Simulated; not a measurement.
# ThTi2O6 (C2/m): the host for defect calculations, part 2 of 4

Aim: the runs on the perfect crystal ThTi2O6 (C2/m) that a defect calculation needs first.

Plane-wave PAW DFPT, PBEsol; dielectric tensors, Born charges and zone-centre modes of the host; PAW set soft_1 (the session's first sound run).

So far. Step 2 (Dielectric tensors of the host): The principal values of the electronic dielectric tensor are 5.17, 5.68 and 5.77. The principal values of the static dielectric tensor are 19.78, 32.53 and 40.35.

## (3) Defect free supercell relaxed in its symmetry

This cell, the one that will hold the defects, is built from the relaxed host. Its coarser k-points can move the atoms a little, so it is relaxed from the symmetric sites, as the reference for the test of stability.

This step: plane-wave PAW DFT, PBEsol; relaxation of the defect-free supercell in its symmetry; PAW set soft_1.

System of this step: ThTi2O6 (C2/m). The cell holds 72 atoms: 8 Th, 16 Ti and 48 O. Its edges and angles: a = 7.618 Å, b = 10.564 Å, c = 13.084 Å, α = 71.9°, β = 73.1°, γ = 68.9°.

File pristine.symmetric/input.yaml:

```yaml
crystal:
  lattice:
    - [0.0, -7.6176401822, 0.0]
    - [-9.8532487119, -3.8088200911, 0.0369701022]
    - [-2.9385627558, -3.8088200911, -12.1679260366]
  atoms:
    - { symbol: Th, position: [0.0, 0.0, 0.0] }
    - { symbol: Ti, position: [0.0884070368, 0.1265258802, 0.1966600462] }
    - { symbol: Ti, position: [0.4115929632, 0.3734741198, 0.3033399538] }
    - { symbol: O, position: [0.362013406, 0.0748816079, 0.20109158] }
    - { symbol: O, position: [0.137986594, 0.4251183921, 0.29890842] }
    - { symbol: O, position: [0.1725507014, 0.1018514893, 0.053047108] }
    - { symbol: O, position: [0.4876244978, 0.1802391198, 0.3445118846] }
    - { symbol: O, position: [0.0123755022, 0.3197608802, 0.1554881154] }
    - { symbol: O, position: [0.3274492986, 0.3981485107, 0.446952892] }
    - { symbol: Th, position: [0.0, 0.0, 0.5] }
    - { symbol: Ti, position: [0.0884070368, 0.1265258802, 0.6966600462] }
    - { symbol: Ti, position: [0.4115929632, 0.3734741198, 0.8033399538] }
    - { symbol: O, position: [0.362013406, 0.0748816079, 0.70109158] }
    - { symbol: O, position: [0.137986594, 0.4251183921, 0.79890842] }
    - { symbol: O, position: [0.1725507014, 0.1018514893, 0.553047108] }
    - { symbol: O, position: [0.4876244978, 0.1802391198, 0.8445118845] }
    - { symbol: O, position: [0.0123755022, 0.3197608802, 0.6554881154] }
    - { symbol: O, position: [0.3274492986, 0.3981485107, 0.946952892] }
    - { symbol: Th, position: [0.0, 0.5, 0.0] }
    - { symbol: Ti, position: [0.0884070368, 0.6265258802, 0.1966600462] }
    - { symbol: Ti, position: [0.4115929632, 0.8734741198, 0.3033399538] }
    - { symbol: O, position: [0.362013406, 0.5748816079, 0.20109158] }
    - { symbol: O, position: [0.137986594, 0.9251183921, 0.29890842] }
    - { symbol: O, position: [0.1725507014, 0.6018514893, 0.053047108] }
    - { symbol: O, position: [0.4876244978, 0.6802391198, 0.3445118846] }
    - { symbol: O, position: [0.0123755022, 0.8197608802, 0.1554881154] }
    - { symbol: O, position: [0.3274492986, 0.8981485107, 0.446952892] }
    - { symbol: Th, position: [0.0, 0.5, 0.5] }
    - { symbol: Ti, position: [0.0884070368, 0.6265258802, 0.6966600462] }
    - { symbol: Ti, position: [0.4115929632, 0.8734741198, 0.8033399538] }
    - { symbol: O, position: [0.362013406, 0.5748816079, 0.70109158] }
    - { symbol: O, position: [0.137986594, 0.9251183921, 0.79890842] }
    - { symbol: O, position: [0.1725507014, 0.6018514893, 0.553047108] }
    - { symbol: O, position: [0.4876244978, 0.6802391198, 0.8445118845] }
    - { symbol: O, position: [0.0123755022, 0.8197608802, 0.6554881154] }
    - { symbol: O, position: [0.3274492986, 0.8981485107, 0.946952892] }
    - { symbol: Th, position: [0.5, 0.0, 0.0] }
    - { symbol: Ti, position: [0.5884070368, 0.1265258802, 0.1966600462] }
    - { symbol: Ti, position: [0.9115929632, 0.3734741198, 0.3033399538] }
    - { symbol: O, position: [0.862013406, 0.0748816079, 0.20109158] }
    - { symbol: O, position: [0.637986594, 0.4251183921, 0.29890842] }
    - { symbol: O, position: [0.6725507014, 0.1018514893, 0.053047108] }
    - { symbol: O, position: [0.9876244978, 0.1802391198, 0.3445118846] }
    - { symbol: O, position: [0.5123755022, 0.3197608802, 0.1554881154] }
    - { symbol: O, position: [0.8274492986, 0.3981485107, 0.446952892] }
    - { symbol: Th, position: [0.5, 0.0, 0.5] }
    - { symbol: Ti, position: [0.5884070368, 0.1265258802, 0.6966600462] }
    - { symbol: Ti, position: [0.9115929632, 0.3734741198, 0.8033399538] }
    - { symbol: O, position: [0.862013406, 0.0748816079, 0.70109158] }
    - { symbol: O, position: [0.637986594, 0.4251183921, 0.79890842] }
    - { symbol: O, position: [0.6725507014, 0.1018514893, 0.553047108] }
    - { symbol: O, position: [0.9876244978, 0.1802391198, 0.8445118845] }
    - { symbol: O, position: [0.5123755022, 0.3197608802, 0.6554881154] }
    - { symbol: O, position: [0.8274492986, 0.3981485107, 0.946952892] }
    - { symbol: Th, position: [0.5, 0.5, 0.0] }
    - { symbol: Ti, position: [0.5884070368, 0.6265258802, 0.1966600462] }
    - { symbol: Ti, position: [0.9115929632, 0.8734741198, 0.3033399538] }
    - { symbol: O, position: [0.862013406, 0.5748816079, 0.20109158] }
    - { symbol: O, position: [0.637986594, 0.9251183921, 0.29890842] }
    - { symbol: O, position: [0.6725507014, 0.6018514893, 0.053047108] }
    - { symbol: O, position: [0.9876244978, 0.6802391198, 0.3445118846] }
    - { symbol: O, position: [0.5123755022, 0.8197608802, 0.1554881154] }
    - { symbol: O, position: [0.8274492986, 0.8981485107, 0.446952892] }
    - { symbol: Th, position: [0.5, 0.5, 0.5] }
    - { symbol: Ti, position: [0.5884070368, 0.6265258802, 0.6966600462] }
    - { symbol: Ti, position: [0.9115929632, 0.8734741198, 0.8033399538] }
    - { symbol: O, position: [0.862013406, 0.5748816079, 0.70109158] }
    - { symbol: O, position: [0.637986594, 0.9251183921, 0.79890842] }
    - { symbol: O, position: [0.6725507014, 0.6018514893, 0.553047108] }
    - { symbol: O, position: [0.9876244978, 0.6802391198, 0.8445118845] }
    - { symbol: O, position: [0.5123755022, 0.8197608802, 0.6554881154] }
    - { symbol: O, position: [0.8274492986, 0.8981485107, 0.946952892] }
basis:
  ecutwfc: 420
  xc_grid: 2
hamiltonian:
  xc: pbesol
  pseudopotentials: { kind: paw, paw: { folder: soft_1 }, xc_functional: pbe }
kpoints:
  mp_grid: { grid: [1, 1, 1] }
scf:
  occupations: { method: fermi_dirac, width: 0.01 }
  max_iter: 100
  lower_state_search: "off"
output:
  forces: true
relax:
  f_tol: 0.015
  max_steps: 60
  escape_saddle: false
checkpoint:
  write: "../pristine.symmetric.run"
  compress: false
  write_wavefunctions: false
  write_every: 100000
```

Run with:

```sh
$ dft run input.yaml --threads 4 --pin off --max-ram 17899MiB --backend cpu --events-out ev --progress --plain --runs-dir out
```

Numbers of over 12 decimals in the logs are rounded to 6 here.

The program printed:

```text
[...]
Crystal: 72 atoms, lattice volume = 914.134 Å³
Basis set: ecut = 420 eV, 17877 PW (Γ), exchange–correlation on 108×144×180 points (8 copies of the dense FFT grid, shifted against one another)
Bands: 360, of which v1, the nominal top of the filled ones, is band 288 counted from 1 (287 counted from 0)
Symmetry: 32 space group operations
[...]
k-points: 1
[...]
SCF iter   1: F=—  HF=-171125.261275 eV  |F-HF|=—  |Δ(HF+E_count)|=         —  Δρ=5.15e-2  dr2=3.18e1  ethr=3.10e-3  ⟨swp⟩=5.0  Hψ=1189  notcnv=0  defer=17
[...]
SCF iter   9: F=-171119.062615 eV  HF=-171119.062615 eV  |F-HF|=3.75e-7  |Δ(HF+E_count)|=   7.50e-6  Δρ=8.98e-6  dr2=7.28e-7  ethr=9.77e-10  ⟨swp⟩=4.0  Hψ=994  notcnv=0
SCF 1 converged in 9 iterations: F = -171119.062615 eV  dr2 = 7.28e-7
[...]
relax step   1: F+E_penalty+E_count = -171119.06261530 eV  Δ(F+E_penalty+E_count) = +0.000e0 eV  max|allowed force component| = 1.856e-1 eV/Å  Δτ_max = 0.0000 Å  (9 SCF iters, dr2 threshold 5.63e-6 eV, accepted)
[... the SCF cycles and remarks between the steps are left out from here to the last step ...]
relax step   2: F+E_penalty+E_count = -171119.08956218 eV  Δ(F+E_penalty+E_count) = -2.695e-2 eV  max|allowed force component| = 6.635e-2 eV/Å  Δτ_max = 0.0096 Å  (6 SCF iters, dr2 threshold 2.15e-6 eV, accepted)
relax step   3: F+E_penalty+E_count = -171119.09468158 eV  Δ(F+E_penalty+E_count) = -5.119e-3 eV  max|allowed force component| = 1.610e-2 eV/Å  Δτ_max = 0.0045 Å  (7 SCF iters, dr2 threshold 2.75e-7 eV, accepted)
relax step   4: F+E_penalty+E_count = -171119.09356670 eV  Δ(F+E_penalty+E_count) = +1.115e-3 eV  max|allowed force component| = 3.860e-2 eV/Å  Δτ_max = 0.0082 Å  (7 SCF iters, rejected (line search))
SCF iter   1: F=—  HF=-171119.096571 eV  |F-HF|=—  |Δ(HF+E_count)|=         —  Δρ=2.77e-4  dr2=6.94e-4  ethr=1.17e-6  ⟨swp⟩=2.0  Hψ=639  notcnv=0  defer=67
[...]
SCF iter   7: F=-171119.095567 eV  HF=-171119.095567 eV  |F-HF|=2.84e-8  |Δ(HF+E_count)|=  7.86e-10  Δρ=1.62e-6  dr2=3.55e-8  ethr=1.74e-11  ⟨swp⟩=2.0  Hψ=1127  notcnv=0
SCF 5 converged in 7 iterations: F = -171119.095567 eV  dr2 = 3.55e-8
relax step   5: F+E_penalty+E_count = -171119.09556743 eV  Δ(F+E_penalty+E_count) = -8.858e-4 eV  max|allowed force component| = 6.000e-3 eV/Å  Δτ_max = 0.0032 Å  (7 SCF iters, accepted)
SCF converged after 7 iterations
Free energy (F): -171119.095567 eV
[...]
Internal energy: -171119.095567 eV  (E = F + TS)
E sigma→0 (E₀):  -171119.095567 eV
Fermi energy:    9.951006 eV
[...]
--- Forces (eV/Å), atoms counted from 1 ---
  atom   1  Th     0.00000000     0.00000000     0.00000000
  atom   2  Ti    -0.00289858     0.00000000     0.00600001
  atom   3  Ti     0.00289858    -0.00000000    -0.00600001
  atom   4  O     -0.00273762    -0.00000000    -0.00019118
  atom   5  O      0.00273762     0.00000000     0.00019118
  atom   6  O      0.00186168     0.00000000     0.00007633
  atom   7  O     -0.00132643    -0.00000000    -0.00262074
  atom   8  O      0.00132643     0.00000000     0.00262074
  atom   9  O     -0.00186168    -0.00000000    -0.00007633
  atom  10  Th     0.00000000     0.00000000     0.00000000
  atom  11  Ti    -0.00289858     0.00000000     0.00600001
  atom  12  Ti     0.00289858    -0.00000000    -0.00600001
  atom  13  O     -0.00273762    -0.00000000    -0.00019118
  atom  14  O      0.00273762     0.00000000     0.00019118
  atom  15  O      0.00186168     0.00000000     0.00007633
  atom  16  O     -0.00132643    -0.00000000    -0.00262074
  atom  17  O      0.00132643     0.00000000     0.00262074
  atom  18  O     -0.00186168    -0.00000000    -0.00007633
  atom  19  Th    -0.00000000    -0.00000000    -0.00000000
  atom  20  Ti    -0.00289858     0.00000000     0.00600001
  atom  21  Ti     0.00289858    -0.00000000    -0.00600001
  atom  22  O     -0.00273762    -0.00000000    -0.00019118
  atom  23  O      0.00273762     0.00000000     0.00019118
  atom  24  O      0.00186168     0.00000000     0.00007633
  atom  25  O     -0.00132643    -0.00000000    -0.00262074
  atom  26  O      0.00132643     0.00000000     0.00262074
  atom  27  O     -0.00186168    -0.00000000    -0.00007633
  atom  28  Th    -0.00000000    -0.00000000     0.00000000
  atom  29  Ti    -0.00289858     0.00000000     0.00600001
  atom  30  Ti     0.00289858    -0.00000000    -0.00600001
  atom  31  O     -0.00273762    -0.00000000    -0.00019118
  atom  32  O      0.00273762     0.00000000     0.00019118
  atom  33  O      0.00186168     0.00000000     0.00007633
  atom  34  O     -0.00132643    -0.00000000    -0.00262074
  atom  35  O      0.00132643     0.00000000     0.00262074
  atom  36  O     -0.00186168    -0.00000000    -0.00007633
  atom  37  Th     0.00000000     0.00000000     0.00000000
  atom  38  Ti    -0.00289858     0.00000000     0.00600001
  atom  39  Ti     0.00289858    -0.00000000    -0.00600001
  atom  40  O     -0.00273762    -0.00000000    -0.00019118
[...]
atom  61  O     -0.00132643    -0.00000000    -0.00262074
  atom  62  O      0.00132643     0.00000000     0.00262074
  atom  63  O     -0.00186168    -0.00000000    -0.00007633
  atom  64  Th    -0.00000000    -0.00000000     0.00000000
  atom  65  Ti    -0.00289858     0.00000000     0.00600001
  atom  66  Ti     0.00289858    -0.00000000    -0.00600001
  atom  67  O     -0.00273762    -0.00000000    -0.00019118
  atom  68  O      0.00273762     0.00000000     0.00019118
  atom  69  O      0.00186168     0.00000000     0.00007633
  atom  70  O     -0.00132643    -0.00000000    -0.00262074
  atom  71  O      0.00132643     0.00000000     0.00262074
  atom  72  O     -0.00186168    -0.00000000    -0.00007633
  max |Σ_I F_I| component: 5.64e-18 eV/Å
--- Relaxed structure (5 steps of the walk, 4 accepted, 0 SCFs on fresh bases) ---
  F+E_penalty+E_count = -171119.09556743 eV   max|allowed force component| = 6.000e-3 eV/Å
  atoms:
    - { symbol: Th, position: [0, 0, -2.212065751121096e-18] }
    - { symbol: Ti, position: [0.088237, 0.127353, 0.196173] }
    - { symbol: Ti, position: [0.411763, 0.372647, 0.303827] }
    - { symbol: O, position: [0.362840, 0.074439, 0.199881] }
    - { symbol: O, position: [0.137160, 0.425561, 0.300119] }
    - { symbol: O, position: [0.172267, 0.102604, 0.052862] }
    - { symbol: O, position: [0.488126, 0.179478, 0.344270] }
    - { symbol: O, position: [0.011874, 0.320522, 0.155730] }
    - { symbol: O, position: [0.327733, 0.397396, 0.447138] }
    - { symbol: Th, position: [0.0, 0.0, 0.5] }
    - { symbol: Ti, position: [0.088237, 0.127353, 0.696173] }
    - { symbol: Ti, position: [0.411763, 0.372647, 0.803827] }
    - { symbol: O, position: [0.362840, 0.074439, 0.699881] }
    - { symbol: O, position: [0.137160, 0.425561, 0.800119] }
    - { symbol: O, position: [0.172267, 0.102604, 0.552862] }
    - { symbol: O, position: [0.488126, 0.179478, 0.844270] }
    - { symbol: O, position: [0.011874, 0.320522, 0.655730] }
    - { symbol: O, position: [0.327733, 0.397396, 0.947138] }
    - { symbol: Th, position: [1.6479873021779667e-17, 0.5, -2.3852447794681098e-18] }
    - { symbol: Ti, position: [0.088237, 0.627353, 0.196173] }
    - { symbol: Ti, position: [0.411763, 0.872647, 0.303827] }
    - { symbol: O, position: [0.362840, 0.574439, 0.199881] }
    - { symbol: O, position: [0.137160, 0.925561, 0.300119] }
    - { symbol: O, position: [0.172267, 0.602604, 0.052862] }
    - { symbol: O, position: [0.488126, 0.679478, 0.344270] }
    - { symbol: O, position: [0.011874, 0.820522, 0.155730] }
    - { symbol: O, position: [0.327733, 0.897396, 0.447138] }
    - { symbol: Th, position: [2.7755575615628914e-17, 0.5, 0.5] }
    - { symbol: Ti, position: [0.088237, 0.627353, 0.696173] }
    - { symbol: Ti, position: [0.411763, 0.872647, 0.803827] }
    - { symbol: O, position: [0.362840, 0.574439, 0.699881] }
    - { symbol: O, position: [0.137160, 0.925561, 0.800119] }
    - { symbol: O, position: [0.172267, 0.602604, 0.552862] }
    - { symbol: O, position: [0.488126, 0.679478, 0.844270] }
    - { symbol: O, position: [0.011874, 0.820522, 0.655730] }
    - { symbol: O, position: [0.327733, 0.897396, 0.947138] }
    - { symbol: Th, position: [0.5, 0, -2.212065751121096e-18] }
    - { symbol: Ti, position: [0.588237, 0.127353, 0.196173] }
    - { symbol: Ti, position: [0.911763, 0.372647, 0.303827] }
    - { symbol: O, position: [0.862840, 0.074439, 0.199881] }
    - { symbol: O, position: [0.637160, 0.425561, 0.300119] }
    - { symbol: O, position: [0.672267, 0.102604, 0.052862] }
    - { symbol: O, position: [0.988126, 0.179478, 0.344270] }
    - { symbol: O, position: [0.511874, 0.320522, 0.155730] }
    - { symbol: O, position: [0.827733, 0.397396, 0.447138] }
    - { symbol: Th, position: [0.500000, 0.0, 0.5] }
    - { symbol: Ti, position: [0.588237, 0.127353, 0.696173] }
    - { symbol: Ti, position: [0.911763, 0.372647, 0.803827] }
    - { symbol: O, position: [0.862840, 0.074439, 0.699881] }
    - { symbol: O, position: [0.637160, 0.425561, 0.800119] }
    - { symbol: O, position: [0.672267, 0.102604, 0.552862] }
    - { symbol: O, position: [0.988126, 0.179478, 0.844270] }
    - { symbol: O, position: [0.511874, 0.320522, 0.655730] }
    - { symbol: O, position: [0.827733, 0.397396, 0.947138] }
    - { symbol: Th, position: [0.5, 0.5, -2.3852447794681098e-18] }
    - { symbol: Ti, position: [0.588237, 0.627353, 0.196173] }
    - { symbol: Ti, position: [0.911763, 0.872647, 0.303827] }
    - { symbol: O, position: [0.862840, 0.574439, 0.199881] }
    - { symbol: O, position: [0.637160, 0.925561, 0.300119] }
    - { symbol: O, position: [0.672267, 0.602604, 0.052862] }
    - { symbol: O, position: [0.988126, 0.679478, 0.344270] }
    - { symbol: O, position: [0.511874, 0.820522, 0.155730] }
    - { symbol: O, position: [0.827733, 0.897396, 0.447138] }
    - { symbol: Th, position: [0.5, 0.5, 0.5] }
    - { symbol: Ti, position: [0.588237, 0.627353, 0.696173] }
    - { symbol: Ti, position: [0.911763, 0.872647, 0.803827] }
    - { symbol: O, position: [0.862840, 0.574439, 0.699881] }
    - { symbol: O, position: [0.637160, 0.925561, 0.800119] }
    - { symbol: O, position: [0.672267, 0.602604, 0.552862] }
    - { symbol: O, position: [0.988126, 0.679478, 0.844270] }
    - { symbol: O, position: [0.511874, 0.820522, 0.655730] }
    - { symbol: O, position: [0.827733, 0.897396, 0.947138] }
```

Elapsed: 33 s, on 4 threads of Arm Neoverse V2, shared host; peak memory 1.3 GiB; 2.1 min of CPU time.

Step by step:

| step | energy less that of the first step (eV) | largest force component (eV/Å) |
| --- | --- | --- |
| 1 | 0.0000 | 0.1856 |
| 2 | -0.0269 | 0.0664 |
| 3 | -0.0321 | 0.0161 |
| 4 | -0.0310 | 0.0386 |
| 5 | -0.0330 | 0.0060 |

Relaxation step 4 was tried and not accepted.

Forces are held to the 32 operations that the run works with; a distortion that breaks them can't arise in this run.

The atoms that moved most (Å):

| atom | dx | dy | dz | length |
| --- | --- | --- | --- | --- |
| O5 | -0.008 | 0.000 | -0.015 | 0.017 |
| O41 | -0.008 | 0.000 | -0.015 | 0.017 |
| O59 | -0.008 | 0.000 | -0.015 | 0.017 |
| O23 | -0.008 | 0.000 | -0.015 | 0.017 |
| O22 | 0.008 | 0.000 | 0.015 | 0.017 |
| O58 | 0.008 | 0.000 | 0.015 | 0.017 |
| O31 | 0.008 | 0.000 | 0.015 | 0.017 |
| O67 | 0.008 | 0.000 | 0.015 | 0.017 |

The relaxation ends 0.5 meV an atom lower, with a largest force component of 0.006 eV/Å.

[end of part 2 of 4]

[Logs are printed without paths, hosts, clocks, repeated set-up lines and the standing remarks that a program may print on its own settings, such as how far it seeks lower states.]

[Hosts, paths, dates, database ids (printed as entryN), source tags and the programs' standing remarks are cut or masked in the printed files.]

[Runs of the host that timed out are not shown.]

[For some hosts the program warned that the k-mesh of the response run may be too coarse for force constants and the static dielectric constant; such warnings are not always shown.]
